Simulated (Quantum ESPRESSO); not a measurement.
# How volume moves the moments of NaNiO2

Aim: follow moments and order energies of NaNiO2 with volume.

Calculated with Quantum ESPRESSO 7.5; PBE; plane waves with GBRV 1.5 PBE potentials, no spin-orbit coupling.

Most raw output is cut from this account.

## 1. The structure

It takes space group C2/m (No. 12, monoclinic). Conventional cell: a = 5.330 Å, b = 2.860 Å, c = 5.590 Å, α = 90.00°, β = 110.50°, γ = 90.00°. Nearest to Na lie 6 O at 2.29 to 2.34 Å. Nearest to Ni lie 6 O at 1.95 to 2.17 Å. O has 3 Ni at 1.95 to 2.17 Å and 3 Na at 2.29 to 2.34 Å nearest. Farther neighbours and most contacts between anions are not listed.

Coordinates:

```cif
data_structure
_symmetry_space_group_name_H-M 'P 1'
_symmetry_Int_Tables_number 1
_cell_length_a 3.0244
_cell_length_b 3.0244
_cell_length_c 5.5900
_cell_angle_alpha 107.974
_cell_angle_beta 107.974
_cell_angle_gamma 56.435
_cell_volume 39.91
loop_
_atom_site_label
_atom_site_type_symbol
_atom_site_fract_x
_atom_site_fract_y
_atom_site_fract_z
_atom_site_occupancy
Na1 Na 0.50000 0.50000 0.50000 1
Ni2 Ni 0.00000 0.00000 0.00000 1
O3 O 0.27800 0.27800 0.79500 1
O4 O 0.72200 0.72200 0.20500 1
```

The cell comes from the Crystallography Open Database.

## 2. Volume 0.94, ferro +

All lengths scale alike; the factor is that of the volume. Atoms keep their fractional places. Seeded atoms are those given a starting moment.

File pw.in:

```
&CONTROL
  calculation = 'scf'
  prefix = 'pwscf'
  outdir = './tmp'
  pseudo_dir = './pseudo'
  disk_io = 'nowf'
  tprnfor = .true.
  tstress = .true.
/
&SYSTEM
  ibrav = 0
  celldm(1) = 8
  nat = 4
  ntyp = 3
  ecutwfc = 40
  ecutrho = 280
  nbnd = 29
  occupations = 'smearing'
  smearing = 'fd'
  degauss = 0.00734986
  nspin = 2
  starting_magnetization(1) = 0
  starting_magnetization(2) = 0.1111
  starting_magnetization(3) = 0
/
&ELECTRONS
  conv_thr = 8d-09
  electron_maxstep = 150
  mixing_beta = 0.3
/
ATOMIC_SPECIES
Na     22.9898 na_pbe_v1.5.uspp.F.UPF
Ni     58.6934 ni_pbe_v1.4.uspp.F.UPF
O      15.9990 o_pbe_v1.2.uspp.F.UPF
CELL_PARAMETERS alat
   0.6166641641831   -0.3308929661459    0.0000000000000
   0.6166641641831    0.3308929661459    0.0000000000000
  -0.4529899857643    0.0000000000000    1.2115767524851
ATOMIC_POSITIONS crystal
Na      0.5000000000    0.5000000000    0.5000000000
Ni      0.0000000000    0.0000000000    0.0000000000
O       0.2780000000    0.2780000000    0.7950000000
O       0.7220000000    0.7220000000    0.2050000000
K_POINTS automatic
8 8 4 0 0 0
```

Launch:

```bash
> OMP_NUM_THREADS=1 mpirun -n 4 pw.x -nk 4 -in pw.in > pw.out
```

The job ended after 33 s (4 MPI ranks of Arm Neoverse V1, shared host; peak memory 0.38 GiB).

Spin moment in the atom's sphere by atom:

```
atom  spin moment in the atom's sphere (μB)
 Na1                                  0.004
 Ni2                                  0.710
  O3                                  0.118
  O4                                  0.118
```

Read from the output:

```
smearing term TS       : 0.03477 eV
pressure               : 9.055 GPa
magnetization          : 0.994 μB
absolute magnetization : 1.026 μB
final state            : ferromagnetic
```

## 3. Volume 0.94, no spin polarisation

Edit pw.in of step 2 so:

```diff
@@ -16,3 +16,3 @@
   ecutrho = 280
-  nbnd = 29
+  nbnd = 28
   occupations = 'smearing'
@@ -20,6 +20,2 @@
   degauss = 0.00734986
-  nspin = 2
-  starting_magnetization(1) = 0
-  starting_magnetization(2) = 0.1111
-  starting_magnetization(3) = 0
 /
```

Elapsed: 15 s, on 4 MPI ranks; peak memory 0.31 GiB; 60 s of CPU time.

This step gave:

```yaml
smearing_term_ts: 0.1187 eV
pressure: 8.972 GPa
final_state: non-magnetic (no spin polarisation)
```

## 4. Volume 1.1, ferro +

Edit pw.in of step 3 so:

```diff
@@ -16,3 +16,3 @@
   ecutrho = 280
-  nbnd = 28
+  nbnd = 29
   occupations = 'smearing'
@@ -20,2 +20,6 @@
   degauss = 0.00734986
+  nspin = 2
+  starting_magnetization(1) = 0
+  starting_magnetization(2) = 0.1111
+  starting_magnetization(3) = 0
 /
@@ -31,5 +35,5 @@
 CELL_PARAMETERS alat
-   0.6166641641831   -0.3308929661459    0.0000000000000
-   0.6166641641831    0.3308929661459    0.0000000000000
-  -0.4529899857643    0.0000000000000    1.2115767524851
+   0.6498358326400   -0.3486923980015    0.0000000000000
+   0.6498358326400    0.3486923980015    0.0000000000000
+  -0.4773572743079    0.0000000000000    1.2767500261696
 ATOMIC_POSITIONS crystal
```

Elapsed: 38 s, on 4 MPI ranks; peak memory 0.4 GiB; 2.5 min of CPU time.

Read from the output:

* smearing term TS: 0.04639 eV
* pressure: -12.56 GPa
* magnetization: 1.001 μB
* absolute magnetization: 1.039 μB
* final state: ferromagnetic
* largest moment: 0.7466 μB

## 5. Trends

The runs not shown differ from these in the moved quantity alone.

States, by row:

```
volume        ferro +  no spin polarisation
  0.94  ferromagnetic          non-magnetic
  0.97  ferromagnetic          non-magnetic
     1  ferromagnetic          non-magnetic
  1.03  ferromagnetic          non-magnetic
  1.06  ferromagnetic          non-magnetic
   1.1  ferromagnetic          non-magnetic
```

The largest site moment, ferro + by volume:

```
volume (factor)  largest site moment, ferro + (μB)
         0.9400                              0.710
         0.9700                              0.716
         1.0000                              0.723
         1.0300                              0.729
         1.0600                              0.736
         1.1000                              0.747
```

The energy less that of the parallel start, no spin polarisation by volume:

```
volume (factor)  energy less that of the parallel start, no spin polarisation (meV a seeded atom)
         0.9400                                                                               116
         0.9700                                                                               117
         1.0000                                                                               118
         1.0300                                                                               119
         1.0600                                                                               120
         1.1000                                                                               120
```

Table of energy over the lowest by volume; values in meV an atom:

```
volume (factor)  ferro +  no spin polarisation
         0.9400     21.1                  50.1
         0.9700     5.64                  34.9
         1.0000        0                  29.5
         1.0300     2.65                  32.3
         1.0600     12.3                  42.2
         1.1000     34.2                  64.4
```

## 6. What came out

```yaml
moment_parallel_start: 0.710 to 0.747 μB
states_met_from_these_starts: ferromagnetic
```

What this shows: The moment of the parallel start goes from 0.710 μB at 0.94 to 0.747 μB at 1.1. The net moment of the cell goes from 0.994 to 1.00 μB. The radius of the spheres follows the nearest distance, so part of the change of the site moments is the spheres'. Only a parallel start was run beside the spinless one, so opposed or spiral orders, which may lie lower, are not probed. Energies are free energies at an electronic temperature of 1160 K, which lowers moments and differences where the moments are itinerant. No Hubbard term acts here. In such compounds local and semilocal functionals without one often delocalise the d electrons, and can shrink or lose moments and miss the size, sign and order of the couplings. The smearing term is large for its width, so states at the Fermi level are partly filled: at this level the cell is a metal or has a gap of a few widths at most.

[Logs and program files are shortened in this print: banners, set-up blocks, solver, clock and traceback lines can be left out without a mark of their own.]

[Logs are printed without paths, hosts, clocks, repeated set-up lines and the standing remarks that a program may print on its own settings, such as how far it seeks lower states.]

[Hosts, paths, dates, database ids (printed as entryN), source tags and the programs' standing remarks are cut or masked in the printed files.]

[Where a cell is said to come from a database of computed structures, the database is the Materials Project.]
